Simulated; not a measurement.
# Cl_F (−1) in a 54-atom cell of LiF (Fm-3m)

Wanted: the geometry of Cl_F at charge −1 in LiF (Fm-3m), and the states that it brings. We take a cell of 54 host atoms with 1 F taken out and 1 Cl put in.

Main program and level: unnamed code; plane-wave PAW DFT, PBEsol; relaxation and single points of a defect supercell at fixed charge in a uniform background.

### Step 1. Set-up

The cell holds 54 atoms: 27 Li, 26 F and 1 Cl. Its edges and angles: a = 8.499 Å, b = 8.499 Å, c = 8.499 Å, α = 60.0°, β = 60.0°, γ = 60.0°. It derives from LiF (space group Fm-3m). Nearest the centre at fractional (0.500, 0.500, 0.500): Cl28 at 0.00 Å, Li29 at 2.00 Å, Li35 at 2.00 Å, Li51 at 2.00 Å, Li47 at 2.00 Å, Li45 at 2.00 Å, Li33 at 2.00 Å, F12 at 2.83 Å. The cell carries charge −1.

Screening for the image-charge correction: ε∞ = 2.09, ε0 = 9.46, from a response run on this crystal (DFPT, PBEsol) at that run's own cell.

The cell's shortest repeat is 8.5 Å.

The run is spin-polarised, with the moment locked to 1 μB.

### Step 2. Relaxation, PBEsol

Each atom starts 0.05 Å or so off its site in a random direction: a symmetric start keeps its symmetry, and would miss off-centre moves and Jahn–Teller distortions. Forces are taken at one point at (¼, ¼, ¼). The cell holds 1 electron more than the neutral one, with a uniform background that keeps it neutral on the whole. The electron count is odd, so at least one spin is unpaired; this run locks the moment at 1 μB.

qm1_M1.relax/input.yaml reads:

```yaml
crystal:
  lattice:
    - [0.0, 6.00988155, 6.00988155]
    - [6.00988155, 0.0, 6.00988155]
    - [6.00988155, 6.00988155, 0.0]
  atoms:
    - { symbol: Li, position: [0.0, 0.0, 0.0] }
    - { symbol: F, position: [0.16666667, 0.16666667, 0.16666667] }
    - { symbol: Li, position: [0.0, 0.0, 0.33333333] }
    - { symbol: F, position: [0.16666667, 0.16666667, 0.5] }
    - { symbol: Li, position: [0.0, 0.0, 0.66666667] }
    - { symbol: F, position: [0.16666667, 0.16666667, 0.83333333] }
    - { symbol: Li, position: [0.0, 0.33333333, 0.0] }
    - { symbol: F, position: [0.16666667, 0.5, 0.16666667] }
    - { symbol: Li, position: [0.0, 0.33333333, 0.33333333] }
    - { symbol: F, position: [0.16666667, 0.5, 0.5] }
    - { symbol: Li, position: [0.0, 0.33333333, 0.66666667] }
    - { symbol: F, position: [0.16666667, 0.5, 0.83333333] }
    - { symbol: Li, position: [0.0, 0.66666667, 0.0] }
    - { symbol: F, position: [0.16666667, 0.83333333, 0.16666667] }
    - { symbol: Li, position: [0.0, 0.66666667, 0.33333333] }
    - { symbol: F, position: [0.16666667, 0.83333333, 0.5] }
    - { symbol: Li, position: [0.0, 0.66666667, 0.66666667] }
    - { symbol: F, position: [0.16666667, 0.83333333, 0.83333333] }
    - { symbol: Li, position: [0.33333333, 0.0, 0.0] }
    - { symbol: F, position: [0.5, 0.16666667, 0.16666667] }
    - { symbol: Li, position: [0.33333333, 0.0, 0.33333333] }
    - { symbol: F, position: [0.5, 0.16666667, 0.5] }
    - { symbol: Li, position: [0.33333333, 0.0, 0.66666667] }
    - { symbol: F, position: [0.5, 0.16666667, 0.83333333] }
    - { symbol: Li, position: [0.33333333, 0.33333333, 0.0] }
    - { symbol: F, position: [0.5, 0.5, 0.16666667] }
    - { symbol: Li, position: [0.33333333, 0.33333333, 0.33333333] }
    - { symbol: Cl, position: [0.5, 0.5, 0.5] }
    - { symbol: Li, position: [0.33333333, 0.33333333, 0.66666667] }
    - { symbol: F, position: [0.5, 0.5, 0.83333333] }
    - { symbol: Li, position: [0.33333333, 0.66666667, 0.0] }
    - { symbol: F, position: [0.5, 0.83333333, 0.16666667] }
    - { symbol: Li, position: [0.33333333, 0.66666667, 0.33333333] }
    - { symbol: F, position: [0.5, 0.83333333, 0.5] }
    - { symbol: Li, position: [0.33333333, 0.66666667, 0.66666667] }
    - { symbol: F, position: [0.5, 0.83333333, 0.83333333] }
    - { symbol: Li, position: [0.66666667, 0.0, 0.0] }
    - { symbol: F, position: [0.83333333, 0.16666667, 0.16666667] }
    - { symbol: Li, position: [0.66666667, 0.0, 0.33333333] }
    - { symbol: F, position: [0.83333333, 0.16666667, 0.5] }
    - { symbol: Li, position: [0.66666667, 0.0, 0.66666667] }
    - { symbol: F, position: [0.83333333, 0.16666667, 0.83333333] }
    - { symbol: Li, position: [0.66666667, 0.33333333, 0.0] }
    - { symbol: F, position: [0.83333333, 0.5, 0.16666667] }
    - { symbol: Li, position: [0.66666667, 0.33333333, 0.33333333] }
    - { symbol: F, position: [0.83333333, 0.5, 0.5] }
    - { symbol: Li, position: [0.66666667, 0.33333333, 0.66666667] }
    - { symbol: F, position: [0.83333333, 0.5, 0.83333333] }
    - { symbol: Li, position: [0.66666667, 0.66666667, 0.0] }
    - { symbol: F, position: [0.83333333, 0.83333333, 0.16666667] }
    - { symbol: Li, position: [0.66666667, 0.66666667, 0.33333333] }
    - { symbol: F, position: [0.83333333, 0.83333333, 0.5] }
    - { symbol: Li, position: [0.66666667, 0.66666667, 0.66666667] }
    - { symbol: F, position: [0.83333333, 0.83333333, 0.83333333] }
  host:
    repeats: [3, 3, 3]
    atoms:
      - { symbol: Li, position: [0.0, 0.0, 0.0] }
      - { symbol: F, position: [0.5, 0.5, 0.5] }
total_charge: -1
basis:
  ecutwfc: 420
  xc_grid: 2
hamiltonian:
  xc: pbesol
  pseudopotentials: { kind: paw, paw: { folder: soft_1 }, xc_functional: pbe }
kpoints:
  mp_grid: { grid: [1, 1, 1], shift: [0.25, 0.25, 0.25] }
magnetization:
  spin_polarized: true
  initial_magnetization: 1
  spin_locking: { lock_magnetization: hard }
scf:
  occupations: { method: fixed }
  max_iter: 100
output:
  forces: true
  charged_corrections:
    epsilon: 2.09
    static_epsilon: 9.46
    defect_position: [0.5, 0.5, 0.5]
relax:
  f_tol: 0.02
  max_steps: 80
  random_displacement: { amplitude: 0.05, seed: 8671 }
checkpoint:
  write: "../qm1_M1.relax.run"
  compress: false
  write_wavefunctions: true
  write_every: 100000
```

Run with:

```console
dft run input.yaml --threads 4 --pin off --max-ram 7536MiB --backend cpu --events-out ev --progress --plain --runs-dir out
```

Numbers of over 12 decimals in the logs are rounded to 6 here.

The program printed:

```text
[... repeated set-up lines and file paths are left out, and long positions are rounded to six places ...]
Engine: dft, aarch64-unknown-linux-gnu
Pseudopotentials: kind: paw
Pseudopotential: Li, paw, valence charge 3, recommended cutoff 420 eV (normal), soft_1/Li.paw
Pseudopotential: F, paw, valence charge 7, recommended cutoff 420 eV (normal), soft_1/F.paw
Pseudopotential: Cl, paw, valence charge 7, recommended cutoff 420 eV (normal), soft_1/Cl.paw
Functional definition: PBEsol
  exchange = pbesol_x
  correlation = pbesol_c
Crystal: 54 atoms, lattice volume = 434.138 Å³
Basis set: ecut = 420 eV, 8441 PW (Γ), exchange–correlation on 120×120×120 points (8 copies of the dense FFT grid, shifted against one another)
Bands: 190, of which v1, the nominal top of the filled ones, is band 136 counted from 1 (135 counted from 0)
Symmetry: 1 space group operations
k-points: 1
Non-local potential: Li, projectors of the file, l = 0: 3, l = 1: 2, l = 2: 1
Non-local potential: F, projectors of the file, l = 0: 2, l = 1: 2, l = 2: 1
Non-local potential: Cl, projectors of the file, l = 0: 2, l = 1: 2, l = 2: 1
PAW form: soft (Blöchl's): semilocal exchange-correlation on the pseudo side does not see the compensation charge
PAW frozen core: F, regenerated for the run's functional, and the local potential with it (the file was generated under x = pbe(κ = 0.804, μ = 0.219515), c = pbe(β = 0.066725))
PAW frozen core: Cl, regenerated for the run's functional, and the local potential with it (the file was generated under x = pbe(κ = 0.804, μ = 0.219515), c = pbe(β = 0.066725))
PAW one-centre angular grid: Li, 110 points (default); XC on 64 Gauss nodes
PAW one-centre angular grid: F, 110 points (default); XC on 64 Gauss nodes
PAW one-centre angular grid: Cl, 110 points (default); XC on 64 Gauss nodes
Initial density: superposition of atomic densities (chi_scale 0.1, normalization cell, long waves kept (reshape's long-wave potential 0.20 eV rms))
Starting moments: Σ|m| = 1 μB on 54 of 54 sites
Initial wavefunctions: pseudopotential atomic-orbital guess
Functional: x = pbesol(κ = 0.804, μ = 0.123457), c = pbesol(β = 0.046)
SCF iter   1: F=—  HF=-27425.238128 eV  |F-HF|=—  |Δ(HF+E_count)|=         —  Δρ=3.76e-2 (↑3.57e-2 ↓3.76e-2)  dr2=1.65e1  dr2_m=2.34e-2  M=1.000 μB ∫|m|=1.001 μB  β_m=0.30  ethr=3.10e-3  ⟨swp⟩=6.0  Hψ=1244  notcnv=0  defer=100
preconditioner: auto → Resta (q_TF=auto, 2.522 Å⁻¹)  ε∞=3.4  [insulator: Δε(μ)=0.114 eV  Ē_g=14.752 eV  n_scr=112 (ndim 8)  ℏωp=22.8 eV  f_vac=0.000  ε∞_Penn≈3.4]
spin=Collinear: Resta preconditioning applied to the charge; magnetization (m = ρ↑ − ρ↓) channel mixes plain (no charge-response kernel on spin).
SCF iter   2: F=—  HF=-27423.634249 eV  |F-HF|=—  |Δ(HF+E_count)|=    1.60e0  Δρ=2.26e-2 (↑2.04e-2 ↓2.26e-2)  dr2=5.60e0  dr2_m=1.09e-2  M=1.000 μB ∫|m|=1.004 μB  β_m=0.47  ethr=3.10e-3  ⟨swp⟩=3.0  Hψ=499  notcnv=0  defer=101
SCF iter   3: F=—  HF=-27424.232298 eV  |F-HF|=—  |Δ(HF+E_count)|=   5.98e-1  Δρ=8.98e-3 (↑8.03e-3 ↓8.98e-3)  dr2=9.51e-1  dr2_m=1.68e-3  M=1.000 μB ∫|m|=1.018 μB  β_m=0.64  ethr=2.07e-3  ⟨swp⟩=3.0  Hψ=442  notcnv=0  defer=101
SCF iter   4: F=—  HF=-27424.255946 eV  |F-HF|=—  |Δ(HF+E_count)|=   2.36e-2  Δρ=1.53e-3 (↑1.53e-3 ↓1.49e-3)  dr2=2.29e-2  dr2_m=1.68e-4  M=1.000 μB ∫|m|=1.029 μB  β_m=0.73  ethr=3.51e-4  ⟨swp⟩=4.0  Hψ=572  notcnv=0  defer=105
SCF iter   5: F=—  HF=-27424.267695 eV  |F-HF|=—  |Δ(HF+E_count)|=   1.17e-2  Δρ=8.36e-4 (↑8.36e-4 ↓8.06e-4)  dr2=6.74e-3  dr2_m=2.24e-5  M=1.000 μB ∫|m|=1.029 μB  β_m=0.69  ethr=8.47e-6  ⟨swp⟩=3.0  Hψ=560  notcnv=0  defer=105
SCF iter   6: F=—  HF=-27424.268551 eV  |F-HF|=—  |Δ(HF+E_count)|=   8.56e-4  Δρ=1.27e-4 (↑1.27e-4 ↓1.24e-4)  dr2=2.48e-4  dr2_m=2.05e-6  M=1.000 μB ∫|m|=1.029 μB  β_m=0.76  ethr=2.49e-6  ⟨swp⟩=2.0  Hψ=548  notcnv=0  defer=105
SCF iter   7: F=—  HF=-27424.268664 eV  |F-HF|=—  |Δ(HF+E_count)|=   1.13e-4  Δρ=3.42e-5 (↑3.42e-5 ↓3.15e-5)  dr2=1.72e-5  dr2_m=1.21e-7  M=1.000 μB ∫|m|=1.029 μB  β_m=0.88  ethr=9.14e-8  ⟨swp⟩=2.0  Hψ=504  notcnv=0  defer=105
SCF iter   8: F=-27424.268672 eV  HF=-27424.268672 eV  |F-HF|=4.76e-7  |Δ(HF+E_count)|=   8.30e-6  Δρ=1.05e-5 (↑1.05e-5 ↓1.04e-5)  dr2=1.32e-6  dr2_m=3.93e-9  M=1.000 μB ∫|m|=1.029 μB  ethr=3.69e-9  ⟨swp⟩=3.0  Hψ=824  notcnv=0
SCF 1 converged in 8 iterations: F = -27424.268672 eV  dr2 = 1.32e-6
  greatest PAW one-centre occupation: 1.000 electrons in one spin orbital (limit 2), on the Li atom at site 50 (counted from 0), in its partial waves of l = 0
relax step   1: F+E_penalty+E_count = -27424.26867161 eV  Δ(F+E_penalty+E_count) = +0.000e0 eV  max|allowed force component| = 2.793e0 eV/Å  Δτ_max = 0.0000 Å  (8 SCF iters, dr2 threshold 1.00e-5 eV, accepted)
[... the SCF cycles and remarks between the steps are left out from here to the last step ...]
relax step   2: F+E_penalty+E_count = -27424.99234796 eV  Δ(F+E_penalty+E_count) = -7.237e-1 eV  max|allowed force component| = 1.734e0 eV/Å  Δτ_max = 0.0783 Å  (5 SCF iters, dr2 threshold 1.00e-4 eV, accepted)
relax step   3: F+E_penalty+E_count = -27425.61290517 eV  Δ(F+E_penalty+E_count) = -6.206e-1 eV  max|allowed force component| = 1.132e-1 eV/Å  Δτ_max = 0.1483 Å  (5 SCF iters, dr2 threshold 1.00e-4 eV, accepted)
relax step   4: F+E_penalty+E_count = -27425.61799112 eV  Δ(F+E_penalty+E_count) = -5.086e-3 eV  max|allowed force component| = 1.291e-2 eV/Å  Δτ_max = 0.0184 Å  (5 SCF iters, dr2 threshold 8.02e-7 eV, accepted)
iter 1 solved again at ethr=1.68e-10 eV; its pass at ethr=3.10e-3 eV (dr2=4.56e-7 eV) is discarded
SCF iter   1: F=—  HF=-27425.617991 eV  |F-HF|=—  |Δ(HF+E_count)|=         —  Δρ=6.41e-6 (↑6.27e-6 ↓6.41e-6)  dr2=4.56e-7  dr2_m=1.31e-9  M=1.000 μB ∫|m|=1.027 μB  β_m=0.30  ethr=1.68e-10  ⟨swp⟩=1.0  Hψ=900  notcnv=0  defer=92
SCF iter   2: F=—  HF=-27425.617991 eV  |F-HF|=—  |Δ(HF+E_count)|=   6.11e-8  Δρ=4.46e-6 (↑4.29e-6 ↓4.46e-6)  dr2=2.32e-7  dr2_m=7.59e-10  M=1.000 μB ∫|m|=1.027 μB  β_m=0.62  ethr=1.68e-10  ⟨swp⟩=2.0  Hψ=452  notcnv=0  defer=92
SCF iter   3: F=-27425.617991 eV  HF=-27425.617991 eV  |F-HF|=1.70e-9  |Δ(HF+E_count)|=   1.18e-7  Δρ=1.28e-6 (↑1.28e-6 ↓1.27e-6)  dr2=2.53e-8  dr2_m=4.98e-11  M=1.000 μB ∫|m|=1.027 μB  ethr=3.69e-11  ⟨swp⟩=2.0  Hψ=1161  notcnv=0
SCF 5 converged in 3 iterations: F = -27425.617991 eV  dr2 = 2.53e-8
relax step   5: F+E_penalty+E_count = -27425.61799121 eV  Δ(F+E_penalty+E_count) = -8.708e-8 eV  max|allowed force component| = 1.301e-2 eV/Å  Δτ_max = 0.0000 Å  (3 SCF iters, accepted)
NSCF: frozen V_eff on 1 k-points
the band table was solved once a step of the walk had ended and its energy, with any forces and stress, was formed, with the checks that follow a solve (1844 applications of the Hamiltonian). They found nothing against the state; [...]
SCF converged after 3 iterations
Magnetization: 1.0000 μB (136.0000 up, 135.0000 down)
Absolute magnetization: 1.0310 μB (∫|ρ↑−ρ↓|, with the PAW one-centre terms)
Spin contamination: 0.0004 ħ² per cell (⟨S²⟩ above its minimum at these occupations)
Per-site moments (μB) at R_I (Å): [(0.00695596, 0.815561), (0.00363244, 0.825622), (0.00628858, 0.806940), [... 51 left out ...]
Free energy (F): -27425.617991 eV
Harris-Foulkes:  -27425.617991 eV  (|F-HF|=1.70e-9)
Internal energy: -27425.617991 eV  (E = F + TS)
E sigma→0 (E₀):  -27425.617991 eV
Fermi energy:    10.541243 (↑ 10.541243, ↓ 2.271482) eV
--- Per-component energies (eV) ---
  E_band       = -3043.535173
  E_kinetic    = 5810.280141
  E_local      = -17062.614093  (includes V_loc(G=0)·N_el)
  E_nonlocal   = 1786.894500
  E_hartree    = 5899.194949
  E_xc         = -2362.315139
  E_vxc        = -3031.139948  (∫ρ·V_xc dr)
  E_paw        = -6409.940052  (= ΣΔE_a)
  E_vpaw       = -2345.376062  (= ΣTr[D̂ρ^β])
  E_aug_tail   = 0.025861  (compensation charges beyond the density's cutoff)
  E_ewald      = -15088.326099
  E_core_change = 1.181941  (= ΣΔE_core)
  E_smearing   = -0.000000  (= −TS)
  E_closure    = 0.000000  (closes the sum)
  E_deformation_potential = -16.080820  (in the stress; not in F)
  Σ components = -27425.617991   (vs F -27425.617991, Δ=0.00e0)
--- Forces (eV/Å), atoms counted from 1 ---
  atom   1  Li    -0.00057115    -0.00047685     0.00003504
  atom   2  F     -0.00074116    -0.00142495    -0.00202718
  [... 7 atoms left out ...]
  atom  10  F     -0.00060639    -0.00410310    -0.00441584
  [... 13 atoms left out ...]
  atom  24  F      0.00122960     0.00646665    -0.00598494
  [... 3 atoms left out ...]
  atom  28  Cl    -0.00032527     0.00052360     0.00096477
  atom  29  Li    -0.00049004    -0.00224657     0.01279780
  [... 2 atoms left out ...]
  atom  32  F      0.00128264    -0.00673069     0.00646074
  atom  33  Li    -0.00278539     0.01262664    -0.00273261
  [... 1 atom left out ...]
  atom  35  Li    -0.01286763     0.00041674     0.00195185
  [... 9 atoms left out ...]
  atom  45  Li     0.01300001    -0.00088258    -0.00248345
  [... 1 atom left out ...]
  atom  47  Li     0.00217064    -0.01301444     0.00094668
  [... 3 atoms left out ...]
  atom  51  Li     0.00092628    -0.00031231    -0.01272457
  [... 3 atoms left out ...]
  max |Σ_I F_I| component: 5.51e-5 eV/Å
--- Charged-cell corrections in eV (Makov–Payne, q = -1.000 e, ε = 9.460) ---
  F (periodic)     = -27425.617991  (uncorrected; the corrections below are reported, never added to it)
  E_corr1          = +0.290309  (monopole, q²α_M/2εL)
  F Makov-Payne    = -27425.327682  (F + E_corr1; no measured alignment; for a localised charge, not one spread in a band: unchecked)
  no potential alignment in this run, which stands beside a crystal: run the host's input off dft write-host-input, and read the two finished runs by dft place-levels (neither reads a slab, a wire or a sheet, whose cell leaves a vacuum)
--- Band table (eV) ---
  k-point 0 ↑: bands = ["-38.9350", "-38.9189", "-38.9160", "-38.9158", [... 182 left out ...] "18.4591", "18.4596", "18.4686", "18.9445"]
  k-point 0 ↓: bands = ["-38.9196", "-38.9040", "-38.9014", "-38.9012", [... 182 left out ...] "18.5834", "18.5839", "18.6131", "19.0632"]
--- Relaxed structure (5 steps of the walk, 5 accepted, 0 SCFs on fresh bases) ---
  F+E_penalty+E_count = -27425.61799121 eV   max|allowed force component| = 1.301e-2 eV/Å
  atoms:
    - { symbol: Li, position: [-0.000352, 0.000113, -0.000477] }
    - { symbol: F, position: [0.166330, 0.166741, 0.166112] }
    [... 7 atoms left out ...]
    - { symbol: F, position: [0.160470, 0.500070, 0.499479] }
    [... 13 atoms left out ...]
    - { symbol: F, position: [0.499687, 0.160847, 0.838693] }
    [... 3 atoms left out ...]
    - { symbol: Cl, position: [0.499640, 0.500092, 0.499494] }
    - { symbol: Li, position: [0.317237, 0.317456, 0.682011] }
    [... 2 atoms left out ...]
    - { symbol: F, position: [0.499676, 0.839302, 0.160270] }
    - { symbol: Li, position: [0.317110, 0.682827, 0.316970] }
    [... 1 atom left out ...]
    - { symbol: Li, position: [0.317214, 0.682497, 0.682146] }
    [... 9 atoms left out ...]
    - { symbol: Li, position: [0.682231, 0.317680, 0.316845] }
    [... 1 atom left out ...]
    - { symbol: Li, position: [0.682283, 0.317555, 0.681944] }
    [... 3 atoms left out ...]
    - { symbol: Li, position: [0.682244, 0.682582, 0.317139] }
    [... 3 atoms left out ...]
```

The job ended after 39 s (4 threads of Arm Neoverse V1, shared host; peak memory 1.2 GiB).

The steps of the relaxation:

```tsv
step	energy less that of the first step (eV)	largest force component (eV/Å)
1	0.0000	2.7929
2	-0.7237	1.7337
3	-1.3442	0.1133
4	-1.3493	0.0129
5	-1.3493	0.0130
```

The atoms that moved most (Å, from the sites as typed, ahead of the random displacement, the mean shift of all atoms taken out):

```tsv
atom	dx	dy	dz	length
Li33	0.001	-0.191	0.001	0.191
Li29	-0.001	0.000	-0.191	0.191
Li45	-0.191	-0.001	0.001	0.191
Li47	-0.001	0.191	0.000	0.191
Li51	0.001	0.001	0.191	0.191
Li35	0.191	0.001	0.000	0.191
F22	-0.035	0.000	-0.036	0.050
F26	-0.036	-0.035	0.000	0.050
```

The largest force component ends at 0.0130 eV/Å, within the tolerance of 0.02 eV/Å. The energy fell by 1.35 eV, counted from the randomly displaced start.

Neighbours of Cl28 at the end:

```tsv
atom	distance (Å)
Li29	2.194
Li33	2.194
Li35	2.194
Li45	2.194
Li47	2.194
Li51	2.194
F16	2.883
F40	2.883
F10	2.883
F12	2.883
F26	2.883
F22	2.883
F32	2.883
F44	2.883
F30	2.883
F24	2.883
```

(Continued in part 2 of 2.)

[Logs are printed without paths, hosts, clocks, repeated set-up lines and the standing remarks that a program may print on its own settings, such as how far it seeks lower states.]

[Hosts, paths, dates, database ids (printed as entryN), source tags and the programs' standing remarks are cut or masked in the printed files.]

[A defect's name tells the site on which it was built; relaxed atoms can leave that site.]

[For some hosts the program warned that the k-mesh of the response run may be too coarse for force constants and the static dielectric constant; such warnings are not shown here.]
